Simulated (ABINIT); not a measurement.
# A GW chain in ABINIT: WS2 (Tungstenite), part 3 of 3

Aim: the G0W0 gap of WS2 (Tungstenite) on PBEsol, step by step.

ABINIT 10.8.3; PBEsol and many-body steps on it, plane waves. Known limits of the many-body steps: not at the basis limit; no spin-orbit coupling.

So far. Step 4 (Empty states on the mesh, 4×4×4 mesh, 649 bands): On this mesh the gap is 1.324 eV. The earlier step found 1.124 eV, so this mesh misses an edge. Step 5 (Screening, 4×4×4 mesh, 445 bands, screening to 292.8 eV): Local fields lower ε∞ by 14 %.

## (6) Self-energy, 4×4×4 mesh, 445 bands, screening to 292.8 eV

The self-energy is evaluated for the states that the input lists, and the levels follow from it, in one-shot runs by the linearised quasiparticle equation.

This step: G0W0 on PBEsol, plane waves, norm-conserving pseudopotentials.

run.abi reads:

```
acell 3*1.0 Angstrom
rprim 
  1.579000000014 0.911636075086 6.163333333296
  -1.579000000014 0.911636075086 6.163333333296
  0.000000000000 -1.823272150090 6.163333333308
ntypat 2
znucl 74 16
natom 3
typat 1 2 2
xred 
  0.000000000000 0.000000000000 0.000000000000
  0.249700000000 0.249700000000 0.249700000000
  0.419000000000 0.419000000000 0.419000000000
pp_dirpath "pseudos"
pseudos "W.upf, S.upf"
ecut 31
ngkpt 4 4 4
nshiftk 1
shiftk 0 0 0
kptopt 1
chksymbreak 0
istwfk *1
occopt 1
irdwfk 1
optdriver 4
nband 445
gwcalctyp 0
ecutsigx 31
symsigma 1
nkptgw 5
kptgw 
  0.5000000000 0.5000000000 0.5000000000
  0.2500000000 0.0000000000 0.0000000000
  0.0000000000 0.0000000000 0.0000000000
  0.5000000000 0.0000000000 0.0000000000
  0.5000000000 0.5000000000 0.0000000000
bdgw 
  11 15
  12 15
  12 15
  12 15
  12 15
ecuteps 10.76
irdscr 1
ppmodel 1
indata_prefix "in"
outdata_prefix "out"
tmpdata_prefix "tmp"
```

Started as:

```console
$ OMP_NUM_THREADS=1 mpirun -n 4 abinit run.abi > log
```

Numbers of over 12 decimals in the logs are rounded to 6 here.

Output:

```text
.Version 10.8.3 of ABINIT. v10.8.2 released Aug 2026.

 Symmetries : space group R3 m (#160); Bravais hR (rhombohedral)
[... echo of the input left out ...]
== DATASET  1 ==================================================================
-   mpi_nproc: 4, omp_nthreads: 1 (-1 if OMP is not activated)

--- !DatasetInfo
iteration_state: {dtset: 1, }
dimensions: {natom: 3, nkpt: 13, mband: 445, nsppol: 1, nspinor: 1, nspden: 1, mpw: 2976, }
cutoff_energies: {ecut:  31.0, pawecutdg:  -1.0, }
electrons: {nelect:   2.60000000E+01, charge:   0.00000000E+00, occopt:   1.00000000E+00, tsmear:   1.00000000E-02, }

 SIGMA: Calculation of the GW corrections

 Based on a program developped by R.W. Godby, V. Olevano, G. Onida, and L. Reining.
 Incorporated in ABINIT by V. Olevano, G.-M. Rignanese, and M. Torrent.
.Using double precision arithmetic ; gwpc =  8

[... cell and pseudopotentials left out ...]
--------------------------------------------------------------------------------

 ==== K-mesh for the wavefunctions ====
 Number of points in the irreducible wedge :    13
[... list of points left out ...]
 Together with  6 symmetry operations and time-reversal symmetry
 yields    64 points in the full Brillouin Zone.

 ==== Q-mesh for screening function ====
 Number of points in the irreducible wedge :    13
[... list of points left out ...]
 Together with  6 symmetry operations and time-reversal symmetry
 yields    64 points in the full Brillouin Zone.

 vcoul_init : cutoff-mode = AUXILIARY_FUNCTION
 q-points for optical limit:   1
     1)      0.000010    0.000020    0.000030
 setmesh: FFT mesh size selected  =    64x   64x   64
          total number of points  =       262144

 Number of electrons calculated from density =   26.0000; Expected =   26.0000
 average of density, n =  0.072378
 r_s =    1.4886
 omega_plasma =   25.9513 [eV]

 === KS Band Gaps ===
  >>>> For spin  1
   Minimum direct gap =   2.2897 [eV], located at k-point      :   0.5000  0.5000  0.5000
   Fundamental gap    =   1.3237 [eV], Top of valence bands at :   0.5000  0.5000  0.5000
                                       Bottom of conduction at :   0.2500  0.0000  0.0000
 SIGMA fundamental parameters:
 PLASMON POLE MODEL  1
 number of plane-waves for SigmaX                 2963
 number of plane-waves for SigmaC and W            611
 number of plane-waves for wavefunctions          2963
 number of bands                                   445
 number of independent spin polarizations            1
 number of spinorial components                      1
 number of k-points in IBZ                          13
 number of q-points in IBZ                          13
 number of symmetry operations                       6
 number of k-points in BZ                           64
 number of q-points in BZ                           64
 number of frequencies for dSigma/dE                 9
 frequency step for dSigma/dE [eV]                0.25
 number of omega for Sigma on real axis              0
 max omega for Sigma on real axis  [eV]           0.00
 zcut for avoiding poles [eV]                     0.10

 EPSILON^-1 parameters (SCR file):
 dimension of the eps^-1 matrix on file            611
 dimension of the eps^-1 matrix used               611
 number of plane-waves for wavefunctions          2963
 number of bands                                   445
 number of q-points in IBZ                          13
 number of frequencies                               2
 number of real frequencies                          1
 number of imag frequencies                          1

 matrix elements of self-energy operator (all in [eV])

 Perturbative Calculation

--- !SelfEnergy_ee
iteration_state: {dtset: 1, }
kpoint     : [   0.500,    0.500,    0.500, ]
spin       : 1
KS_gap     :    2.290
QP_gap     :    2.860
Delta_QP_KS:    0.570
data: !SigmaeeData |
     Band     E0 <VxcDFT>   SigX SigC(E0)      Z dSigC/dE  Sig(E)    E-E0       E
       11   7.196 -15.454 -17.607   1.315   0.781  -0.280 -16.109  -0.654   6.541
       12   7.196 -15.454 -17.607   1.315   0.781  -0.280 -16.109  -0.654   6.541
       13   9.461 -15.560 -16.356   0.187   0.782  -0.279 -16.036  -0.476   8.985
       14  11.751 -15.107 -10.491  -4.495   0.784  -0.276 -15.013   0.094  11.845
       15  11.751 -15.107 -10.491  -4.495   0.784  -0.276 -15.013   0.094  11.845

--- !SelfEnergy_ee
iteration_state: {dtset: 1, }
kpoint     : [   0.250,    0.000,    0.000, ]
spin       : 1
KS_gap     :    2.944
QP_gap     :    3.591
Delta_QP_KS:    0.647
data: !SigmaeeData |
     Band     E0 <VxcDFT>   SigX SigC(E0)      Z dSigC/dE  Sig(E)    E-E0       E
       12   7.525 -13.734 -16.501   1.623   0.780  -0.283 -14.626  -0.892   6.633
       13   7.840 -14.695 -16.428   1.026   0.783  -0.278 -15.248  -0.552   7.288
       14  10.785 -14.460 -10.180  -4.161   0.790  -0.265 -14.366   0.094  10.879
       15  11.468 -15.658 -11.066  -4.424   0.782  -0.280 -15.527   0.131  11.599

--- !SelfEnergy_ee
iteration_state: {dtset: 1, }
kpoint     : [   0.000,    0.000,    0.000, ]
spin       : 1
KS_gap     :    3.407
QP_gap     :    4.054
Delta_QP_KS:    0.646
data: !SigmaeeData |
     Band     E0 <VxcDFT>   SigX SigC(E0)      Z dSigC/dE  Sig(E)    E-E0       E
       12   7.894 -13.713 -16.488   1.575   0.781  -0.281 -14.651  -0.937   6.957
[...]
--- !SelfEnergy_ee
iteration_state: {dtset: 1, }
kpoint     : [   0.500,    0.000,    0.000, ]
spin       : 1
KS_gap     :    4.030
QP_gap     :    5.101
Delta_QP_KS:    1.071
data: !SigmaeeData |
     Band     E0 <VxcDFT>   SigX SigC(E0)      Z dSigC/dE  Sig(E)    E-E0       E
[...]
15  12.034 -15.982 -10.677  -4.930   0.782  -0.280 -15.688   0.293  12.328

--- !SelfEnergy_ee
iteration_state: {dtset: 1, }
kpoint     : [   0.500,    0.500,    0.000, ]
spin       : 1
KS_gap     :    3.803
QP_gap     :    4.912
Delta_QP_KS:    1.109
data: !SigmaeeData |
     Band     E0 <VxcDFT>   SigX SigC(E0)      Z dSigC/dE  Sig(E)    E-E0       E
       12   7.447 -13.834 -16.756   1.718   0.780  -0.282 -14.773  -0.939   6.509
       13   7.898 -13.887 -15.900   1.151   0.788  -0.268 -14.567  -0.680   7.218
       14  11.701 -17.540 -11.970  -5.019   0.779  -0.284 -17.111   0.429  12.130
       15  12.147 -16.043 -10.664  -5.005   0.782  -0.279 -15.751   0.292  12.439

== END DATASET(S) ==============================================================
================================================================================

 -outvars: echo values of variables after computation  --------
           etotal      0.0000000000E+00
            nband         445
             nkpt          13
          spgroup         160
 [... the other variables as echoed above ...]

 Calculation completed.
```

Elapsed: 13 min, on 4 MPI ranks of Arm Neoverse V2, shared host; peak memory 13 GiB; 53 min of CPU time.

This step gave:

```
G0W0 gap on the mesh                         : 1.894 eV
starting gap on the mesh                     : 1.324 eV
k of the valence top                         : 0.5, 0.5, 0.5
k of the conduction bottom                   : 0.25, 0, 0
Z at the valence top                         : 0.782
Z at the conduction bottom                   : 0.79
least direct G0W0 gap on the computed points : 2.860 eV
```

The gap on the mesh goes from 1.32 eV to 1.89 eV, a correction of +0.57 eV. The start differs from the 1.12 eV found before because the two sample other k points.

Limits: finite bands, cutoff and mesh; no spin-orbit coupling. v1 is the top filled band, c1 the lowest empty one. Levels before and after the correction, in eV, zero at the valence-band top of each column:

```csv
,conduction bottom,valence top
Kohn-Sham,1.32,0.00
G0W0,1.89,0.00
```

```csv
,level,energy (eV)
Kohn-Sham,(0.5 0.5 0.5) v3-v2,-2.265
Kohn-Sham,(0.5 0.5 0.5) v1,0.000
Kohn-Sham,(0.5 0.5 0.5) c1-c2,2.290
Kohn-Sham,(0.25 0 0) v2,-1.936
Kohn-Sham,(0.25 0 0) v1,-1.621
Kohn-Sham,(0.25 0 0) c1,1.324
Kohn-Sham,(0.25 0 0) c2,2.007
G0W0,(0.5 0.5 0.5) v3-v2,-2.444
G0W0,(0.5 0.5 0.5) v1,0.000
G0W0,(0.5 0.5 0.5) c1-c2,2.860
G0W0,(0.25 0 0) v2,-2.352
G0W0,(0.25 0 0) v1,-1.697
G0W0,(0.25 0 0) c1,1.894
G0W0,(0.25 0 0) c2,2.614
```

## (7) Where the time went

Times are wall times on 4 MPI ranks of Arm Neoverse V2, shared host, good to a factor of about two.

```csv
step,time,share,memory (GiB)
ground state,65 s,3 %,0.54
bands along the symmetry lines,24 s,1 %,0.39
empty states on the mesh,96 s,4 %,2.3
screening,27 min,62 %,13
self-energy,13 min,31 %,13
```

## (8) Summary of results

| Item | Value |
| --- | --- |
| PBEsol gap | 0.97 eV, indirect |
| G0W0 gap on the mesh | 1.89 eV |
| G0W0 gap over the zone (rigid shift) | 1.54 eV |
| GW settings | 4×4×4 mesh, 445 bands, screening to 292.8 eV, Godby-Needs plasmon pole |
| known limits | not at the basis limit; no spin-orbit coupling |

In words: G0W0 moves the gap on the mesh from 1.32 eV to 1.89 eV (+0.57 eV), with Z of 0.78 and 0.79 at the edges. The mesh misses the band edges by 0.35 eV in all; a rigid shift gives 1.54 eV for the zone. Local fields lower the RPA ε∞ on this mesh from 11.88 to 10.17. The dearest step here is «screening». Bands and cutoff are finite, so the gap is not at the basis limit. The miss can reach some tenths of an eV and take either sign; the mesh is an error of its own. A denser mesh or path gives a starting gap of 0.97 eV: the GW mesh misses a band edge, so its gaps are not the fundamental one. The many-body steps are scalar-relativistic: spin-orbit coupling is not in them.

[Paths, hosts, dates, memory and timing lines, banners, echoed tables and standing remarks are left out of the program output.]

[Logs are printed without paths, hosts, clocks, repeated set-up lines and the standing remarks that a program may print on its own settings, such as how far it seeks lower states.]

[Runs of the session that timed out or met a known fault of the program may be left out.]

[Hosts, paths, dates, database ids (printed as entryN), source tags and the programs' standing remarks are cut or masked in the printed files.]

[G0W0 gaps are taken among the corrected bands and points alone; a level outside them can change the order at an edge.]

[Where the unnamed code stands beside ABINIT at settings called matched, ABINIT's density can come from a denser mesh and the files from another edition; pairs whose starting gaps differed by over 0.03 eV were left out, so agreement reads better than it is.]
